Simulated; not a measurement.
## Charge state +1 of Y_Sr in SrO (Fm-3m)

How does the lattice of SrO (Fm-3m) respond to Y_Sr at charge +1, and which states lie at the filling edge? The model is a cell of 54 host atoms with 1 Sr taken out and 1 Y put in.

Calculated with an electronic-structure code; plane-wave PAW DFT, r2SCAN; relaxation and single points of a defect supercell at fixed charge in a uniform background.

**1. The structure**

The cell holds 54 atoms: 26 Sr, 27 O and 1 Y. Its edges and angles: a = 10.947 Å, b = 10.947 Å, c = 10.947 Å, α = 60.0°, β = 60.0°, γ = 60.0°. It derives from SrO (space group Fm-3m). Nearest the centre at fractional (0.500, 0.500, 0.500): Y27 at 0.00 Å, O30 at 2.58 Å, O34 at 2.58 Å, O46 at 2.58 Å, O36 at 2.58 Å, O52 at 2.58 Å, O48 at 2.58 Å, Sr45 at 3.65 Å. The cell carries charge +1.

The host's dielectric constants go in as inputs: 3.86 for the electrons alone, 21.43 with the ions, computed on the host (DFPT, PBEsol, on the r2SCAN cell), and a cell off the functional's own equilibrium shifts the ionic part.

The cell's shortest repeat is 10.9 Å.

**2. Relaxing the atoms, r2SCAN**

Random displacements of about 0.05 Å break the site symmetry at the start, so that the relaxation can reach a distorted minimum if there is one. Forces are taken at one point at (¼, ¼, ¼). The cell holds 1 electron fewer than the neutral one, with a uniform background that keeps it neutral on the whole.

Contents of qp1.relax/input.yaml:

```yaml
crystal:
  lattice:
    - [0.0, 7.74040792, 7.74040792]
    - [7.74040792, 0.0, 7.74040792]
    - [7.74040792, 7.74040792, 0.0]
  atoms:
    - { symbol: Sr, position: [0.16666667, 0.16666667, 0.16666667] }
    - { symbol: O, position: [0.0, 0.0, 0.0] }
    - { symbol: Sr, position: [0.16666667, 0.16666667, 0.5] }
    - { symbol: O, position: [0.0, 0.0, 0.33333333] }
    - { symbol: Sr, position: [0.16666667, 0.16666667, 0.83333333] }
    - { symbol: O, position: [0.0, 0.0, 0.66666667] }
    - { symbol: Sr, position: [0.16666667, 0.5, 0.16666667] }
    - { symbol: O, position: [0.0, 0.33333333, 0.0] }
    - { symbol: Sr, position: [0.16666667, 0.5, 0.5] }
    - { symbol: O, position: [0.0, 0.33333333, 0.33333333] }
    - { symbol: Sr, position: [0.16666667, 0.5, 0.83333333] }
    - { symbol: O, position: [0.0, 0.33333333, 0.66666667] }
    - { symbol: Sr, position: [0.16666667, 0.83333333, 0.16666667] }
    - { symbol: O, position: [0.0, 0.66666667, 0.0] }
    - { symbol: Sr, position: [0.16666667, 0.83333333, 0.5] }
    - { symbol: O, position: [0.0, 0.66666667, 0.33333333] }
    - { symbol: Sr, position: [0.16666667, 0.83333333, 0.83333333] }
    - { symbol: O, position: [0.0, 0.66666667, 0.66666667] }
    - { symbol: Sr, position: [0.5, 0.16666667, 0.16666667] }
    - { symbol: O, position: [0.33333333, 0.0, 0.0] }
    - { symbol: Sr, position: [0.5, 0.16666667, 0.5] }
    - { symbol: O, position: [0.33333333, 0.0, 0.33333333] }
    - { symbol: Sr, position: [0.5, 0.16666667, 0.83333333] }
    - { symbol: O, position: [0.33333333, 0.0, 0.66666667] }
    - { symbol: Sr, position: [0.5, 0.5, 0.16666667] }
    - { symbol: O, position: [0.33333333, 0.33333333, 0.0] }
    - { symbol: "Y", position: [0.5, 0.5, 0.5] }
    - { symbol: O, position: [0.33333333, 0.33333333, 0.33333333] }
    - { symbol: Sr, position: [0.5, 0.5, 0.83333333] }
    - { symbol: O, position: [0.33333333, 0.33333333, 0.66666667] }
    - { symbol: Sr, position: [0.5, 0.83333333, 0.16666667] }
    - { symbol: O, position: [0.33333333, 0.66666667, 0.0] }
    - { symbol: Sr, position: [0.5, 0.83333333, 0.5] }
    - { symbol: O, position: [0.33333333, 0.66666667, 0.33333333] }
    - { symbol: Sr, position: [0.5, 0.83333333, 0.83333333] }
    - { symbol: O, position: [0.33333333, 0.66666667, 0.66666667] }
    - { symbol: Sr, position: [0.83333333, 0.16666667, 0.16666667] }
    - { symbol: O, position: [0.66666667, 0.0, 0.0] }
    - { symbol: Sr, position: [0.83333333, 0.16666667, 0.5] }
    - { symbol: O, position: [0.66666667, 0.0, 0.33333333] }
    - { symbol: Sr, position: [0.83333333, 0.16666667, 0.83333333] }
    - { symbol: O, position: [0.66666667, 0.0, 0.66666667] }
    - { symbol: Sr, position: [0.83333333, 0.5, 0.16666667] }
    - { symbol: O, position: [0.66666667, 0.33333333, 0.0] }
    - { symbol: Sr, position: [0.83333333, 0.5, 0.5] }
    - { symbol: O, position: [0.66666667, 0.33333333, 0.33333333] }
    - { symbol: Sr, position: [0.83333333, 0.5, 0.83333333] }
    - { symbol: O, position: [0.66666667, 0.33333333, 0.66666667] }
    - { symbol: Sr, position: [0.83333333, 0.83333333, 0.16666667] }
    - { symbol: O, position: [0.66666667, 0.66666667, 0.0] }
    - { symbol: Sr, position: [0.83333333, 0.83333333, 0.5] }
    - { symbol: O, position: [0.66666667, 0.66666667, 0.33333333] }
    - { symbol: Sr, position: [0.83333333, 0.83333333, 0.83333333] }
    - { symbol: O, position: [0.66666667, 0.66666667, 0.66666667] }
  host:
    repeats: [3, 3, 3]
    atoms:
      - { symbol: Sr, position: [0.5, 0.5, 0.5] }
      - { symbol: O, position: [0.0, 0.0, 0.0] }
total_charge: 1
basis:
  ecutwfc: 500
  xc_grid: 2
hamiltonian:
  xc: r2scan
  pseudopotentials: { kind: paw, paw: { folder: soft_1 } }
kpoints:
  mp_grid: { grid: [1, 1, 1], shift: [0.25, 0.25, 0.25] }
scf:
  occupations: { method: fixed }
  max_iter: 100
output:
  forces: true
  charged_corrections:
    epsilon: 3.86
    static_epsilon: 21.43
    defect_position: [0.5, 0.5, 0.5]
relax:
  f_tol: 0.02
  max_steps: 80
  random_displacement: { amplitude: 0.05, seed: 5046 }
checkpoint:
  write: "../qp1.relax.run"
  compress: false
  write_wavefunctions: true
  write_every: 100000
```

The run is started by

```bash
> dft run input.yaml --threads 4 --pin off --max-ram 15073MiB --backend cpu --events-out ev --progress --plain --runs-dir out
```

Numbers of over 12 decimals in the logs are rounded to 6 here.

The log of the run:

```text
[... repeated set-up lines and file paths are left out, and long positions are rounded to six places ...]
Engine: dft, x86_64-unknown-linux-gnu
Pseudopotentials: kind: paw
Pseudopotential: Sr, paw, valence charge 10, recommended cutoff 500 eV (meta_gga), soft_1/Sr.paw
Pseudopotential: O, paw, valence charge 6, recommended cutoff 500 eV (meta_gga), soft_1/O.paw
Pseudopotential: Y, paw, valence charge 11, recommended cutoff 500 eV (meta_gga), soft_1/Y.paw
Functional definition: r2SCAN
  parameter k0 = 0.174
  parameter k1 = 0.065
  parameter a1 = 4.9479
  exchange = r2scan_x(k0 = k0, k1 = k1, a1 = a1)
  correlation = r2scan_c
Crystal: 54 atoms, lattice volume = 927.516 Å³
Basis set: ecut = 500 eV, 23505 PW (Γ), exchange–correlation on 160×160×160 points (8 copies of the dense FFT grid, shifted against one another)
Bands: 270, of which v1, the nominal top of the filled ones, is band 216 counted from 1 (215 counted from 0)
Symmetry: 1 space group operations
k-points: 1
Non-local potential: Sr, projectors of the file, l = 0: 3, l = 1: 2, l = 2: 2
Non-local potential: O, projectors of the file, l = 0: 2, l = 1: 2, l = 2: 1
Non-local potential: Y, projectors of the file, l = 0: 3, l = 1: 2, l = 2: 2, l = 3: 1
PAW form: soft (Blöchl's): semilocal exchange-correlation on the pseudo side does not see the compensation charge
PAW frozen core: Sr, regenerated for the run's functional (the file was generated under x = pbe(κ = 0.804, μ = 0.219515), c = pbe(β = 0.066725))
PAW frozen core: O, regenerated for the run's functional (the file was generated under x = pbe(κ = 0.804, μ = 0.219515), c = pbe(β = 0.066725))
PAW frozen core: Y, regenerated for the run's functional (the file was generated under x = pbe(κ = 0.804, μ = 0.219515), c = pbe(β = 0.066725))
PAW one-centre angular grid: Sr, 302 points (default); XC on 160 Gauss nodes
PAW one-centre angular grid: O, 302 points (default); XC on 160 Gauss nodes
PAW one-centre angular grid: Y, 590 points (default); XC on 160 Gauss nodes
Initial density: superposition of atomic densities (chi_scale 0.1, normalization cell, long waves kept (reshape's long-wave potential 0.06 eV rms))
Initial wavefunctions: pseudopotential atomic-orbital guess
Functional: x = r2scan, c = r2scan; τ floored in thin density (d = 2e-4 eV/Å³)
SCF iter   1: F=—  HF=-111746.278366 eV  |F-HF|=—  |Δ(HF+E_count)|=         —  Δρ=7.12e-2  dr2=4.02e1  dr2_τ=1.86e0  ethr=3.10e-3  ⟨swp⟩=12.0  Hψ=1712  notcnv=0  defer=51
preconditioner: auto → Resta (q_TF=auto, 2.402 Å⁻¹)  ε∞=3.2  [insulator: Δε(μ)=3.149 eV  Ē_g=16.044 eV  n_scr=228 (ndim 8)  ℏωp=23.7 eV  f_vac=0.000  ε∞_Penn≈3.2]
SCF iter   2: F=—  HF=-111744.995684 eV  |F-HF|=—  |Δ(HF+E_count)|=    1.28e0  Δρ=2.92e-2  dr2=1.09e1  dr2_τ=1.17e0  ethr=3.10e-3  ⟨swp⟩=6.0  Hψ=484  notcnv=0  defer=53
SCF iter   3: F=—  HF=-111744.696403 eV  |F-HF|=—  |Δ(HF+E_count)|=   2.99e-1  Δρ=1.61e-2  dr2=2.55e0  dr2_τ=1.74e-1  ethr=2.52e-3  ⟨swp⟩=5.0  Hψ=380  notcnv=0  defer=51
SCF iter   4: F=—  HF=-111745.337195 eV  |F-HF|=—  |Δ(HF+E_count)|=   6.41e-1  Δρ=6.90e-3  dr2=5.23e-1  dr2_τ=2.56e-2  ethr=5.91e-4  ⟨swp⟩=5.0  Hψ=315  notcnv=0  defer=52
SCF iter   5: F=—  HF=-111745.388070 eV  |F-HF|=—  |Δ(HF+E_count)|=   5.09e-2  Δρ=3.19e-3  dr2=8.89e-2  dr2_τ=8.19e-3  ethr=1.21e-4  ⟨swp⟩=7.0  Hψ=516  notcnv=0  defer=52
SCF iter   6: F=—  HF=-111745.376237 eV  |F-HF|=—  |Δ(HF+E_count)|=   1.18e-2  Δρ=4.91e-4  dr2=2.33e-3  dr2_τ=1.14e-4  ethr=2.06e-5  ⟨swp⟩=5.0  Hψ=410  notcnv=0  defer=52
SCF iter   7: F=—  HF=-111745.378761 eV  |F-HF|=—  |Δ(HF+E_count)|=   2.52e-3  Δρ=1.65e-4  dr2=2.10e-4  dr2_τ=2.97e-5  ethr=5.40e-7  ⟨swp⟩=2.0  Hψ=455  notcnv=0  defer=52
SCF iter   8: F=—  HF=-111745.378775 eV  |F-HF|=—  |Δ(HF+E_count)|=   1.39e-5  Δρ=8.03e-5  dr2=5.49e-5  dr2_τ=5.31e-6  ethr=4.86e-8  ⟨swp⟩=2.0  Hψ=409  notcnv=0  defer=52
SCF iter   9: F=-111745.378762 eV  HF=-111745.378765 eV  |F-HF|=2.42e-6  |Δ(HF+E_count)|=   9.97e-6  Δρ=1.97e-5  dr2=4.08e-6  dr2_τ=2.95e-7  ethr=2.31e-9  ⟨swp⟩=3.0  Hψ=979  notcnv=0
SCF 1 converged in 9 iterations: F = -111745.378762 eV  dr2 = 4.08e-6
  greatest PAW one-centre occupation: 0.996 electrons in one spin orbital (limit 2), on the Y atom at site 26 (counted from 0), in its partial waves of l = 0
relax step   1: F+E_penalty+E_count = -111745.37876242 eV  Δ(F+E_penalty+E_count) = +0.000e0 eV  max|allowed force component| = 1.904e0 eV/Å  Δτ_max = 0.0000 Å  (9 SCF iters, dr2 threshold 1.00e-5 eV, accepted)
[... the SCF cycles and remarks between the steps are left out from here to the last step ...]
relax step   2: F+E_penalty+E_count = -111746.64972061 eV  Δ(F+E_penalty+E_count) = -1.271e0 eV  max|allowed force component| = 8.005e-1 eV/Å  Δτ_max = 0.1990 Å  (6 SCF iters, dr2 threshold 1.00e-4 eV, accepted)
relax step   3: F+E_penalty+E_count = -111746.97281470 eV  Δ(F+E_penalty+E_count) = -3.231e-1 eV  max|allowed force component| = 7.063e-2 eV/Å  Δτ_max = 0.0732 Å  (6 SCF iters, dr2 threshold 4.01e-5 eV, accepted)
SCF iter   1: F=—  HF=-111746.970992 eV  |F-HF|=—  |Δ(HF+E_count)|=         —  Δρ=4.96e-4  dr2=2.31e-3  dr2_τ=2.66e-2  ethr=6.69e-6  ⟨swp⟩=6.0  Hψ=589  notcnv=0  defer=52
SCF iter   2: F=—  HF=-111746.973521 eV  |F-HF|=—  |Δ(HF+E_count)|=   2.53e-3  Δρ=2.17e-4  dr2=5.06e-4  dr2_τ=4.39e-5  ethr=5.34e-7  ⟨swp⟩=2.0  Hψ=506  notcnv=0  defer=52
SCF iter   3: F=—  HF=-111746.973453 eV  |F-HF|=—  |Δ(HF+E_count)|=   6.78e-5  Δρ=1.25e-4  dr2=1.21e-4  dr2_τ=1.95e-5  ethr=1.17e-7  ⟨swp⟩=2.0  Hψ=408  notcnv=0  defer=52
SCF iter   4: F=—  HF=-111746.973463 eV  |F-HF|=—  |Δ(HF+E_count)|=   9.86e-6  Δρ=3.08e-5  dr2=6.19e-6  dr2_τ=9.42e-7  ethr=2.81e-8  ⟨swp⟩=2.0  Hψ=405  notcnv=0  defer=52
SCF iter   5: F=—  HF=-111746.975235 eV  |F-HF|=—  |Δ(HF+E_count)|=   1.77e-3  Δρ=8.69e-6  dr2=7.28e-7  dr2_τ=1.17e-7  ethr=1.43e-9  ⟨swp⟩=2.0  Hψ=403  notcnv=0  defer=49
SCF iter   6: F=-111746.975236 eV  HF=-111746.975236 eV  |F-HF|=3.52e-9  |Δ(HF+E_count)|=   2.39e-7  Δρ=2.89e-6  dr2=5.27e-8  dr2_τ=5.42e-9  ethr=2.31e-11  ⟨swp⟩=5.0  Hψ=1002  notcnv=0
SCF 4 converged in 6 iterations: F = -111746.975236 eV  dr2 = 5.27e-8
relax step   4: F+E_penalty+E_count = -111746.97523550 eV  Δ(F+E_penalty+E_count) = -2.421e-3 eV  max|allowed force component| = 1.218e-2 eV/Å  Δτ_max = 0.0089 Å  (6 SCF iters, accepted)
NSCF: frozen V_eff on 1 k-points
the band table was solved once a step of the walk had ended and its energy, with any forces and stress, was formed, with the checks that follow a solve (1443 applications of the Hamiltonian). They found nothing against the state; [...]
iter 1 solved again at ethr=1.22e-11 eV; its pass at ethr=3.10e-3 eV (dr2=5.29e-8 eV) is discarded
SCF iter   1: F=—  HF=-111746.975236 eV  |F-HF|=—  |Δ(HF+E_count)|=         —  Δρ=2.89e-6  dr2=5.28e-8  dr2_τ=5.42e-9  ethr=1.22e-11  ⟨swp⟩=1.0  Hψ=751  notcnv=0
SCF iter   2: F=-111746.975236 eV  HF=-111746.975236 eV  |F-HF|=5.06e-9  |Δ(HF+E_count)|=   9.65e-9  Δρ=1.53e-6  dr2=1.60e-8  dr2_τ=1.77e-9  ethr=1.22e-11  ⟨swp⟩=4.0  Hψ=741  notcnv=0
SCF 5 converged in 2 iterations: F = -111746.975236 eV  dr2 = 1.60e-8
NSCF: frozen V_eff on 1 k-points
the band table was solved once a step of the walk had ended and its energy, with any forces and stress, was formed, with the checks that follow a solve (959 applications of the Hamiltonian). They found nothing against the state; [...]
SCF converged after 2 iterations
Free energy (F): -111746.975236 eV
Harris-Foulkes:  -111746.975236 eV  (|F-HF|=5.06e-9)
Internal energy: -111746.975236 eV  (E = F + TS)
E sigma→0 (E₀):  -111746.975236 eV
Fermi energy:    7.494705 eV
--- Per-component energies (eV) ---
  E_band       = -1965.502545
  E_kinetic    = 11011.186830
  E_local      = -23989.312208  (includes V_loc(G=0)·N_el)
  E_nonlocal   = 7463.201620
  E_hartree    = 6488.078086
  E_xc         = -6426.837230
  E_vxc        = -7492.118853  (∫ρ·V_xc dr)
  E_paw        = -77777.625908  (= ΣΔE_a)
  E_vpaw       = -2364.709606  (= ΣTr[D̂ρ^β])
  E_aug_tail   = 0.007321  (compensation charges beyond the density's cutoff)
  E_vtau       = 430.086441  (kinetic-family band-sum trace: ∫τ·v_τ [+ j·A + Jᵃ·Aᵃ] dr)
  E_ewald      = -28510.860443
  E_core_change = -4.813304  (= ΣΔE_core)
  E_smearing   = -0.000000  (= −TS)
  E_closure    = 0.000000  (closes the sum)
  E_deformation_potential = 18.573027  (in the stress; not in F)
  Σ components = -111746.975236   (vs F -111746.975236, Δ=0.00e0)
--- Forces (eV/Å), atoms counted from 1 ---
  atom   1  Sr     0.00060965     0.00133956     0.00155010
  atom   2  O      0.00022238     0.00018635    -0.00107647
  [... 6 atoms left out ...]
  atom   9  Sr    -0.00067678     0.00081914     0.00163312
  [... 1 atom left out ...]
  atom  11  Sr    -0.00163605     0.00006714     0.00143320
  [... 3 atoms left out ...]
  atom  15  Sr    -0.00069707     0.00093847     0.00018773
  [... 11 atoms left out ...]
  atom  27  Y      0.00039293     0.00103189    -0.00009419
  [... 2 atoms left out ...]
  atom  30  O      0.00084276     0.00157209    -0.01167001
  [... 3 atoms left out ...]
  atom  34  O      0.00043368    -0.01189615    -0.00024715
  [... 1 atom left out ...]
  atom  36  O      0.01133371    -0.00094844    -0.00064450
  [... 9 atoms left out ...]
  atom  46  O     -0.01176159     0.00015432     0.00164806
  [... 1 atom left out ...]
  atom  48  O     -0.00125164     0.01215506    -0.00121737
  [... 3 atoms left out ...]
  atom  52  O     -0.00132935    -0.00030479     0.01036875
  [... 2 atoms left out ...]
  max |Σ_I F_I| component: 3.91e-4 eV/Å
--- Charged-cell corrections in eV (Makov–Payne, q = +1.000 e, ε = 21.430) ---
  F (periodic)     = -111746.975236  (uncorrected; the corrections below are reported, never added to it)
  E_corr1          = +0.099502  (monopole, q²α_M/2εL)
  F Makov-Payne    = -111746.875733  (F + E_corr1; no measured alignment; for a localised charge, not one spread in a band: unchecked)
  no potential alignment in this run, which stands beside a crystal: run the host's input off dft write-host-input, and read the two finished runs by dft place-levels (neither reads a slab, a wire or a sheet, whose cell leaves a vacuum)
--- Band table (eV) ---
  k-point 0: bands = ["-33.6214", "-25.9332", "-25.8844", "-25.8817", [... 262 left out ...] "15.4611", "15.4612", "15.4989", "15.5933"]
--- Relaxed structure (4 steps of the walk, 4 accepted, 0 SCFs on fresh bases) ---
  F+E_penalty+E_count = -111746.97523550 eV   max|allowed force component| = 1.218e-2 eV/Å
  atoms:
    - { symbol: Sr, position: [0.167056, 0.166979, 0.166747] }
    - { symbol: O, position: [0.000150, 4.802591733778835e-5, -0.000202] }
    [... 6 atoms left out ...]
    - { symbol: Sr, position: [0.166982, 0.500017, 0.499801] }
    [... 1 atom left out ...]
    - { symbol: Sr, position: [0.166989, 0.500038, 0.832959] }
    [... 3 atoms left out ...]
    - { symbol: Sr, position: [0.166997, 0.833166, 0.499813] }
    [... 11 atoms left out ...]
    - { symbol: Y, position: [0.500133, 0.500037, 0.499803] }
    [... 2 atoms left out ...]
    - { symbol: O, position: [0.347267, 0.347194, 0.652670] }
    [... 3 atoms left out ...]
    - { symbol: O, position: [0.347291, 0.652932, 0.346935] }
    [... 1 atom left out ...]
    - { symbol: O, position: [0.347252, 0.652908, 0.652689] }
    [... 9 atoms left out ...]
    - { symbol: O, position: [0.653016, 0.347157, 0.346969] }
    [... 1 atom left out ...]
    - { symbol: O, position: [0.653001, 0.347183, 0.652672] }
    [... 3 atoms left out ...]
    - { symbol: O, position: [0.653017, 0.652943, 0.346905] }
    [... 2 atoms left out ...]
```

Elapsed: 83 s, on 4 threads of Intel Xeon Platinum 8375C at 2.90GHz (Ice Lake), shared host; peak memory 2.3 GiB.

Step by step:

```tsv
step	energy less that of the first step (eV)	largest force component (eV/Å)
1	0.0000	1.9039
2	-1.2710	0.8005
3	-1.5941	0.0706
4	-1.5965	0.0122
```

The atoms that moved most (Å, from the sites as typed, ahead of the random displacement):

```tsv
atom	dx	dy	dz	length
O30	0.000	0.000	0.214	0.214
O48	0.000	-0.214	0.000	0.214
O46	0.214	0.000	0.000	0.214
O34	0.000	0.214	0.000	0.214
O36	-0.214	0.000	0.000	0.214
O52	0.000	0.000	-0.213	0.213
O6	0.010	0.010	0.000	0.015
O38	0.000	0.010	0.010	0.015
```

The largest force component ends at 0.0122 eV/Å, within the tolerance of 0.02 eV/Å. The energy fell by 1.60 eV, counted from the randomly displaced start.

Neighbours of Y27 at the end:

```tsv
atom	distance (Å)
O30	2.366
O34	2.366
O46	2.366
O48	2.367
O36	2.367
O52	2.367
Sr15	3.647
Sr31	3.647
Sr43	3.647
Sr11	3.647
Sr39	3.647
Sr23	3.647
Sr21	3.647
Sr9	3.647
Sr33	3.647
Sr25	3.647
```

(Part 1 of 2 ends here.)

[Logs are printed without paths, hosts, clocks, repeated set-up lines and the standing remarks that a program may print on its own settings, such as how far it seeks lower states.]

[Hosts, paths, dates, database ids (printed as entryN), source tags and the programs' standing remarks are cut or masked in the printed files.]

[A defect's name tells the site on which it was built; relaxed atoms can leave that site.]

[For some hosts the program warned that the k-mesh of the response run may be too coarse for force constants and the static dielectric constant; such warnings are not shown here.]
